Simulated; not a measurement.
# Cost against accuracy in the optics of SnSeS (model structure)

Settings are changed, step by step, from a base run on SnSeS (model structure). The structure is a model built here, which may or may not match a known phase.

Method: DFT, PBE, plane-wave PAW, default files, scalar-relativistic, independent-particle optical response without local fields.

This is a report of a sequence of runs, with most program output left out.

**1. Set-up**

The cell holds 3 atoms: 1 Sn, 1 Se and 1 S. Cell: a = 3.317 Å, b = 3.317 Å, c = 29.354 Å, α = 90.0°, β = 90.0°, γ = 120.0°. All Ti replaced by Sn in a single layer of TiSeS. Vacuum lies along c. The height across the vacuum is the one that the program set for its solve, not the one typed.

**2. Relaxation**

Spectra hang on bond lengths, so the cell is first brought to its minimum.

This step: DFT, PBE, plane-wave PAW, default files, scalar-relativistic, relaxation.

Input file input.yaml:

```yaml
crystal:
  lattice:
    - [3.31702573, 0.0, 0.0]
    - [-1.65851287, 2.87262855, 0.0]
    - [0.0, 0.0, 18.92030911]
  atoms:
    - { symbol: Sn, position: [0.0, 0.0, 0.49346447] }
    - { symbol: Se, position: [0.66666667, 0.33333333, 0.57338539] }
    - { symbol: S, position: [0.33333333, 0.66666667, 0.42661461] }
  periodic: [true, true, false]
kpoints:
  mp_grid: { grid: [9, 9, 1] }
scf:
  occupations: { method: fermi_dirac, width: 0.05 }
hamiltonian:
  xc: pbe
  pseudopotentials: { kind: paw }
output:
  forces: true
  stress: true
relax:
  f_tol: 0.02
  max_steps: 50
  cell: {}
```

Command:

```sh
$ dft run input.yaml --threads 4 --pin off --max-ram 8192MiB --backend cpu --events-out ev --progress --plain --runs-dir out
```

Elapsed: 6.7 s, on 4 threads of AMD EPYC 9R45, shared host; peak memory 0.71 GiB; 24 s of CPU time.

With the open boundary the program solves in a cell lengthened to 29.4 Å along the normal; volumes below are of that cell.

Step by step:

| step | energy less that of the first step (eV) | largest force component (eV/Å) | volume (Å³) |
| --- | --- | --- | --- |
| 1 | 0.0000 | 6.3895 | 279.70 |
| 2 | -1.8487 | 1.8457 | 290.80 |
| 3 | -2.5913 | 0.8109 | 319.72 |
| 4 | -2.8839 | 0.2104 | 348.85 |
| 5 | -2.9122 | 0.0416 | 360.33 |
| 6 | -2.9131 | 0.0069 | 363.08 |
| 7* | -2.9244 | 0.0132 | 363.08 |
| 8 | -2.9245 | 0.0056 | 364.11 |
| 9* | -2.9246 | 0.0056 | 364.11 |

Relaxation steps marked * repeat the geometry before them on a plane-wave basis chosen anew for their cell, so energy and pressure can jump there.

The run keeps the 6 symmetry operations that it works with, so distortions that break them were not tested.

| cell as run | before | after | change |
| --- | --- | --- | --- |
| a (Å) | 3.317 | 3.785 | +14.1 % |
| b (Å) | 3.317 | 3.785 | +14.1 % |

The atoms that moved most (Å, along periodic axes as changes of fractional coordinates times the final cell, across vacuum about the mean position):

| atom | dx | dy | dz | length |
| --- | --- | --- | --- | --- |
| S3 | 0.000 | 0.000 | -0.163 | 0.163 |
| Se2 | 0.000 | 0.000 | 0.133 | 0.133 |
| Sn1 | 0.000 | 0.000 | 0.030 | 0.030 |

Final coordinates:

```
Sn Se S
1.0
     3.78460    0.00000    0.00000
    -1.89230    3.27756    0.00000
     0.00000    0.00000   29.35390
Sn Se S
1 1 1
Direct
  0.00000 0.00000 0.31909
  0.66667 0.33333 0.37411
  0.33333 0.66667 0.26942
```

The relaxation ends with a largest force component of 0.0056 eV/Å.

**3. Spectrum**

With the density converged, the vertical transitions are summed over the zone.

This step: DFT, PBE, plane-wave PAW, default files, scalar-relativistic, independent-particle optical response without local fields.

Input file input.yaml:

```yaml
crystal:
  lattice:
    - [3.7845963281, 3.3e-09, 0.0]
    - [-1.8922981669, 3.2775565616, 0.0]
    - [0.0, 0.0, 29.3538970518]
  atoms:
    - { symbol: Sn, position: [0.0, 0.0, 0.3190944388] }
    - { symbol: Se, position: [0.6666666667, 0.3333333333, 0.3741133772] }
    - { symbol: S, position: [0.3333333333, 0.6666666667, 0.26941767] }
  periodic: [true, true, false]
kpoints:
  mp_grid: { grid: [8, 8, 1] }
scf:
  occupations: { method: fixed }
hamiltonian:
  xc: pbe
  pseudopotentials: { kind: paw }
output:
  optics:
    e_range: [0, 20]
    de: 0.05
    sigma: 0.05
    nscf_kmesh: { grid: [15, 15, 1] }
    bands: { spectra_wanted_up_to: 20 }
```

Elapsed: 29 s, on 4 threads; peak memory 1.6 GiB; 1.8 min of CPU time.

Read-outs, printed or worked out from the files:

| Property | Result |
| --- | --- |
| static polarisability along x | 4.532 Å |
| onset (0.5 % absorbance, or the direct gap if higher) | 1.393 eV |
| strongest absorbance peak | 4.677 eV |
| peak absorbance | 27.86 % |
| least direct gap on the mesh | 1.382 eV |
| bands summed | 114 |
| spectra valid up to | 27.02 eV |
| program's estimate of the k-sum error in Im epsilon | 0.07 % |
| electrons in the f-sum | 20.02 |

The absorbance of the free sheet, E ∥ x or y has structure finer than the step of the table below, so its rows give means over 0.5 eV, whole bins alone (the curve runs from 0 to 20 eV). Peaks (eV: height): 3.65: 23.2, 4.70: 27.3, 6.00: 17.6, 6.40: 19.9, 6.65: 18.2, 8.60: 15.5.

The absorbance of the free sheet, E ∥ x or y by photon energy; means over each step:

photon energy (eV), absorbance of the free sheet, E ∥ x or y (%) and a bar:
```
      1.0        0.0 
      1.5        0.7 #
      2.0        2.0 ####
      2.5        3.3 ######
      3.0        4.5 ########
      3.5       16.1 #############################
      4.0       13.3 ########################
      4.5       16.8 ##############################
      5.0       16.3 #############################
      5.5       13.2 ########################
      6.0       15.0 ###########################
      6.5       15.7 ############################
      7.0        7.5 #############
      7.5        5.5 ##########
      8.0        6.1 ###########
      8.5       11.5 ####################
      9.0       10.4 ##################
      9.5        7.1 #############
     10.0        6.3 ###########
     10.5        4.7 ########
     11.0        5.0 #########
     11.5        5.1 #########
     12.0        4.5 ########
     12.5        4.5 ########
     13.0        3.7 #######
     13.5        3.5 ######
     14.0        2.9 #####
     14.5        2.6 #####
     15.0        2.4 ####
     15.5        2.2 ####
     16.0        1.7 ###
     16.5        1.6 ###
     17.0        1.7 ###
     17.5        1.6 ###
     18.0        1.5 ###
     18.5        1.3 ##
     19.0        1.1 ##
     19.5        1.0 ##
```

**4. Settings drawn wide**

A setting or two is moved away from the usual value to see whether the spectrum cares.

input.yaml: that of step 3 with these lines changed.

```diff
@@ -11,5 +11,6 @@
 kpoints:
-  mp_grid: { grid: [8, 8, 1] }
+  mp_grid: { grid: [4, 4, 1], shift: [0.5, 0.5, 0.0] }
 scf:
   occupations: { method: fixed }
+  eigensolver: { kind: davidson }
 hamiltonian:
```

Run time: 64 s. Hardware: 4 threads; peak memory 2.4 GiB.

The run finished with changed settings (kpoints.mp_grid.grid = [4, 4, 1], scf.eigensolver.kind = "davidson" and kpoints.mp_grid.shift = [0.5, 0.5, 0.0]); it serves as a test.

The static polarisability goes from 4.53 to 4.52 Å, the least direct gap stays at 1.38 eV, the onset goes from 1.39 to 1.40 eV and the strongest peak hardly moves (4.677 to 4.686 eV), at 2.3 times the base run's time.

The absorbance of the free sheet has structure finer than the step of the table below, so its rows give means over 0.5 eV, whole bins alone (the curve runs from 0 to 20 eV). Peaks (eV: height): sound run 3.65: 23.2, 4.70: 27.3, 6.00: 17.6, 6.40: 19.9, 6.65: 18.2, 8.60: 15.5; this run 3.65: 23.2, 4.70: 27.8, 6.00: 17.5, 6.40: 20.1, 6.65: 18.1, 8.60: 15.5.

The runs together. Absorbance of the free sheet against photon energy; means over each step:

| photon energy (eV) | sound run (%) | this run (%) |
| --- | --- | --- |
| 1.0 | 0 | 0 |
| 1.5 | 0.746 | 0.723 |
| 2.0 | 2.03 | 2.03 |
| 2.5 | 3.33 | 3.32 |
| 3.0 | 4.51 | 4.50 |
| 3.5 | 16.1 | 16.0 |
| 4.0 | 13.3 | 13.3 |
| 4.5 | 16.8 | 16.7 |
| 5.0 | 16.3 | 16.4 |
| 5.5 | 13.2 | 13.2 |
| 6.0 | 15.0 | 15.0 |
| 6.5 | 15.7 | 15.7 |
| 7.0 | 7.54 | 7.56 |
| 7.5 | 5.49 | 5.51 |
| 8.0 | 6.14 | 6.14 |
| 8.5 | 11.5 | 11.5 |
| 9.0 | 10.4 | 10.4 |
| 9.5 | 7.07 | 7.09 |
| 10.0 | 6.26 | 6.26 |
| 10.5 | 4.68 | 4.69 |
| 11.0 | 5.01 | 5.01 |
| 11.5 | 5.14 | 5.13 |
| 12.0 | 4.50 | 4.51 |
| 12.5 | 4.51 | 4.51 |
| 13.0 | 3.67 | 3.67 |
| 13.5 | 3.55 | 3.54 |
| 14.0 | 2.87 | 2.88 |
| 14.5 | 2.59 | 2.59 |
| 15.0 | 2.42 | 2.42 |
| 15.5 | 2.18 | 2.18 |
| 16.0 | 1.68 | 1.68 |
| 16.5 | 1.57 | 1.57 |
| 17.0 | 1.71 | 1.70 |
| 17.5 | 1.65 | 1.65 |
| 18.0 | 1.51 | 1.50 |
| 18.5 | 1.29 | 1.29 |
| 19.0 | 1.14 | 1.14 |
| 19.5 | 1.04 | 1.04 |

**5. A changed input**

In this try the input is made faulty on purpose, to show what that does.

input.yaml: that of step 4 with these lines changed.

```diff
@@ -11,6 +11,6 @@
 kpoints:
-  mp_grid: { grid: [4, 4, 1], shift: [0.5, 0.5, 0.0] }
+  mp_grid: { grid: [8, 8, 1] }
 scf:
   occupations: { method: fixed }
-  eigensolver: { kind: davidson }
+  max_iter: 60
 hamiltonian:
@@ -25 +25,2 @@
     bands: { spectra_wanted_up_to: 20 }
+    scheme: tetrahedron
```

Run time: 0.02 s. Hardware: 4 threads; peak memory 0.031 GiB.

The run ended with an error.

The program's message: “Error: YAML parse error: error: line 26 column 5: unknown variant `tetrahedron`, expected one of fermi_dirac, gaussian, methfessel_paxton”

The change that led to it: output.optics.scheme = "tetrahedron".

The base run's input doesn't have this fault.

**6. Sum at the mesh points, 14×14×1**

Without k·p interpolation the sum runs over the mesh points alone, as most programs do it; it is cheaper and noisier.

input.yaml: that of step 5 with these lines changed.

```diff
@@ -14,3 +14,2 @@
   occupations: { method: fixed }
-  max_iter: 60
 hamiltonian:
@@ -23,4 +22,4 @@
     sigma: 0.05
-    nscf_kmesh: { grid: [15, 15, 1] }
+    nscf_kmesh: { grid: [14, 14, 1] }
+    kdotp_interpolation: "off"
     bands: { spectra_wanted_up_to: 20 }
-    scheme: tetrahedron
```

It took 14 s on 4 threads; peak memory 1.4 GiB.

Numbers from this step:

- static polarisability along x: 4.542 Å
- least direct gap on the mesh: 1.366 eV
- spectra valid up to: 27.04 eV
- electrons in the f-sum: 20.03

The sum runs over mesh points 0.14 Å⁻¹ apart with no interpolation, so peaks are partly noise of the mesh and static values carry its error.

The absorbance of the free sheet has structure finer than the step of the table below, so its rows give means over 0.5 eV, whole bins alone (the curve runs from 0 to 20 eV). Peaks (eV: height): base run 3.65: 23.2, 4.70: 27.3, 6.00: 17.6, 6.40: 19.9, 6.65: 18.2, 8.60: 15.5; sum at the mesh points, 14×14×1 3.65: 25.1, 4.65: 33.1, 5.00: 27.4, 5.30: 20.1, 6.00: 23.2, 6.35: 19.9, 6.60: 20.1.

The runs together. Table of absorbance of the free sheet by photon energy; means over each step:

| photon energy (eV) | base run (%) | sum at the mesh points, 14×14×1 (%) |
| --- | --- | --- |
| 1.0 | 0 | 8.6e-5 |
| 1.5 | 0.746 | 0.882 |
| 2.0 | 2.03 | 1.71 |
| 2.5 | 3.33 | 3.17 |
| 3.0 | 4.51 | 5.14 |
| 3.5 | 16.1 | 15.4 |
| 4.0 | 13.3 | 13.8 |
| 4.5 | 16.8 | 16.1 |
| 5.0 | 16.3 | 16.0 |
| 5.5 | 13.2 | 11.4 |
| 6.0 | 15.0 | 15.9 |
| 6.5 | 15.7 | 15.0 |
| 7.0 | 7.54 | 8.02 |
| 7.5 | 5.49 | 5.36 |
| 8.0 | 6.14 | 6.12 |
| 8.5 | 11.5 | 11.3 |
| 9.0 | 10.4 | 10.2 |
| 9.5 | 7.07 | 7.57 |
| 10.0 | 6.26 | 5.64 |
| 10.5 | 4.68 | 5.17 |
| 11.0 | 5.01 | 4.85 |
| 11.5 | 5.14 | 5.24 |
| 12.0 | 4.50 | 4.02 |
| 12.5 | 4.51 | 4.96 |
| 13.0 | 3.67 | 3.47 |
| 13.5 | 3.55 | 3.68 |
| 14.0 | 2.87 | 2.83 |
| 14.5 | 2.59 | 2.50 |
| 15.0 | 2.42 | 2.46 |
| 15.5 | 2.18 | 2.17 |
| 16.0 | 1.68 | 1.66 |
| 16.5 | 1.57 | 1.61 |
| 17.0 | 1.71 | 1.70 |
| 17.5 | 1.65 | 1.65 |
| 18.0 | 1.51 | 1.45 |
| 18.5 | 1.29 | 1.28 |
| 19.0 | 1.14 | 1.19 |
| 19.5 | 1.04 | 1.03 |

The static polarisability goes from 4.53 to 4.54 Å and the least direct gap goes from 1.38 to 1.37 eV, in 49 % of the base run's time.

**7. Functional PBEsol**

Another local or semilocal functional on the same cell shows how much of the result is the choice of functional.

This step: DFT, PBEsol, plane-wave PAW, default files, scalar-relativistic, independent-particle optical response without local fields.

input.yaml: that of step 6 with these lines changed.

```diff
@@ -15,3 +15,3 @@
 hamiltonian:
-  xc: pbe
+  xc: pbesol
   pseudopotentials: { kind: paw }
@@ -22,4 +22,3 @@
     sigma: 0.05
-    nscf_kmesh: { grid: [14, 14, 1] }
-    kdotp_interpolation: "off"
+    nscf_kmesh: { grid: [15, 15, 1] }
     bands: { spectra_wanted_up_to: 20 }
```

Wall time 29 s (4 threads); peak memory 1.5 GiB.

Read-outs, printed or worked out from the files:

```
static polarisability along x                         : 4.703 Å
onset (0.5 % absorbance, or the direct gap if higher) : 1.334 eV
strongest absorbance peak                             : 4.595 eV
peak absorbance                                       : 28.66 %
least direct gap on the mesh                          : 1.322 eV
spectra valid up to                                   : 27.01 eV
electrons in the f-sum                                : 20.06
```

The absorbance of the free sheet has structure finer than the step of the table below, so its rows give means over 1 eV, whole bins alone (the curve runs from 0 to 20 eV). Peaks (eV: height): base run 3.6: 23.2, 4.7: 27.3, 6.0: 17.6, 6.4: 19.9, 6.7: 18.2, 8.6: 15.5; functional PBEsol 3.6: 23.3, 4.6: 28.6, 6.0: 19.2, 6.3: 19.6, 6.6: 17.9, 8.6: 15.5.

The runs together. Absorbance of the free sheet against photon energy; means over each step:

| photon energy (eV) | base run (%) | functional PBEsol (%) |
| --- | --- | --- |
| 1 | 0.0908 | 0.137 |
| 2 | 1.84 | 1.93 |
| 3 | 6.42 | 7.32 |
| 4 | 14.9 | 15.1 |
| 5 | 16.9 | 16.8 |
| 6 | 14.6 | 14.6 |
| 7 | 9.08 | 8.58 |
| 8 | 6.54 | 7.25 |
| 9 | 10.5 | 9.91 |
| 10 | 6.03 | 5.87 |
| 11 | 4.89 | 4.77 |
| 12 | 4.73 | 4.58 |
| 13 | 3.84 | 3.75 |
| 14 | 2.95 | 2.87 |
| 15 | 2.46 | 2.39 |
| 16 | 1.70 | 1.66 |
| 17 | 1.71 | 1.68 |
| 18 | 1.45 | 1.41 |
| 19 | 1.17 | 1.13 |

The static polarisability goes from 4.53 to 4.70 Å, the least direct gap goes from 1.38 to 1.32 eV, the onset goes from 1.39 to 1.33 eV and the strongest peak goes from 4.68 to 4.60 eV, at about the same cost.

**8. Scissors of 1 eV**

A scissors shift moves all empty bands up rigidly, as a cheap stand-in for the quasiparticle correction.

This step: DFT, PBE, plane-wave PAW, default files, scalar-relativistic, independent-particle optical response without local fields.

input.yaml: that of step 7 with these lines changed.

```diff
@@ -15,3 +15,3 @@
 hamiltonian:
-  xc: pbesol
+  xc: pbe
   pseudopotentials: { kind: paw }
@@ -22,2 +22,3 @@
     sigma: 0.05
+    scissors: 1.0
     nscf_kmesh: { grid: [15, 15, 1] }
```

Elapsed: 27 s, on 4 threads; peak memory 1.5 GiB.

This step gave:

```
static polarisability along x                         : 3.644 Å
onset (0.5 % absorbance, or the direct gap if higher) : 2.382 eV
strongest absorbance peak                             : 5.677 eV
peak absorbance                                       : 31.52 %
least direct gap on the mesh                          : 2.382 eV
bands summed                                          : 106
spectra valid up to                                   : 26.80 eV
electrons in the f-sum                                : 19.36
```

The absorbance of the free sheet has structure finer than the step of the table below, so its rows give means over 0.5 eV, whole bins alone (the curve runs from 0 to 20 eV). Peaks (eV: height): base run 3.65: 23.2, 4.70: 27.3, 6.00: 17.6, 6.40: 19.9, 6.65: 18.2, 8.60: 15.5; scissors of 1 eV 4.65: 27.5, 5.70: 30.9, 7.00: 19.8, 7.40: 22.2, 7.65: 20.3, 9.60: 16.9.

The runs together. Absorbance of the free sheet against photon energy; means over each step:

| photon energy (eV) | base run (%) | scissors of 1 eV (%) |
| --- | --- | --- |
| 1.0 | 0 | 0 |
| 1.5 | 0.746 | 0 |
| 2.0 | 2.03 | 0 |
| 2.5 | 3.33 | 1.21 |
| 3.0 | 4.51 | 3.01 |
| 3.5 | 16.1 | 4.56 |
| 4.0 | 13.3 | 5.90 |
| 4.5 | 16.8 | 19.5 |
| 5.0 | 16.3 | 16.1 |
| 5.5 | 13.2 | 19.6 |
| 6.0 | 15.0 | 18.9 |
| 6.5 | 15.7 | 15.2 |
| 7.0 | 7.54 | 17.0 |
| 7.5 | 5.49 | 17.6 |
| 8.0 | 6.14 | 8.50 |
| 8.5 | 11.5 | 6.17 |
| 9.0 | 10.4 | 6.85 |
| 9.5 | 7.07 | 12.7 |
| 10.0 | 6.26 | 11.4 |
| 10.5 | 4.68 | 7.75 |
| 11.0 | 5.01 | 6.83 |
| 11.5 | 5.14 | 5.10 |
| 12.0 | 4.50 | 5.44 |
| 12.5 | 4.51 | 5.56 |
| 13.0 | 3.67 | 4.85 |
| 13.5 | 3.55 | 4.86 |
| 14.0 | 2.87 | 3.94 |
| 14.5 | 2.59 | 3.80 |
| 15.0 | 2.42 | 3.07 |
| 15.5 | 2.18 | 2.76 |
| 16.0 | 1.68 | 2.57 |
| 16.5 | 1.57 | 2.32 |
| 17.0 | 1.71 | 1.78 |
| 17.5 | 1.65 | 1.66 |
| 18.0 | 1.51 | 1.80 |
| 18.5 | 1.29 | 1.74 |
| 19.0 | 1.14 | 1.59 |
| 19.5 | 1.04 | 1.35 |

The static polarisability goes from 4.53 to 3.64 Å, the least direct gap goes from 1.38 to 2.38 eV, the onset goes from 1.39 to 2.38 eV and the strongest peak goes from 4.68 to 5.68 eV, at about the same cost.

**9. Cost and result**

Missteps, static runs and runs along another axis are left out of this table.

Times are for 4 threads of AMD EPYC 9R45, shared host. The runs compared:

| no. | run | least direct gap on the mesh (eV) | static polarisability along x (Å) | time | memory (GiB) |
| --- | --- | --- | --- | --- | --- |
| 1 | spectrum | 1.382 | 4.532 | 29 s | 1.6 |
| 2 | sum at the mesh points, 14×14×1 (k not converged) | 1.366 | 4.542 | 14 s | 1.4 |
| 3 | functional PBEsol | 1.322 | 4.703 | 29 s | 1.5 |
| 4 | scissors of 1 eV | 2.382 | 3.644 | 27 s | 1.5 |

**10. Results**

| Quantity | Value |
| --- | --- |
| static polarisability along x | 4.53 Å |
| onset (0.5 % absorbance, or the direct gap if higher) | 1.39 eV |
| strongest absorbance peak | 4.68 eV |
| peak absorbance | 27.9 % |

What this shows: The static polarisability, missteps apart, moves most in “scissors of 1 eV” (-20 %) and “functional PBEsol” (+4 %). It changes by under 1 % in “sum at the mesh points, 14×14×1”. In the base run the highest peak of the absorbance is 27.9 % of normally incident light, at 4.68 eV (E ∥ x, up to 20 eV). Across the runs of step 9 the least direct gap on the mesh runs from 1.32 eV (functional PBEsol) to 2.38 eV (scissors of 1 eV), while the wall time spans a factor of 2.0. Excitons and phonon-assisted transitions are missing, and so are local fields; PBE gaps are as a rule too small, which pulls the onset down and the polarisability up. In the base run ε includes the program's bounded estimate of what the bands above those summed add. Spin-orbit coupling is left out although heavy atoms are present. In the base run the cell is 29.4 Å high, and the in-plane polarisability is (ε − 1) times that height over 4π; a run in another cell uses its own height.

[Logs are printed without paths, hosts, clocks, repeated set-up lines and the standing remarks that a program may print on its own settings, such as how far it seeks lower states.]

[Hosts, paths, dates, database ids (printed as entryN), source tags and the programs' standing remarks are cut or masked in the printed files.]
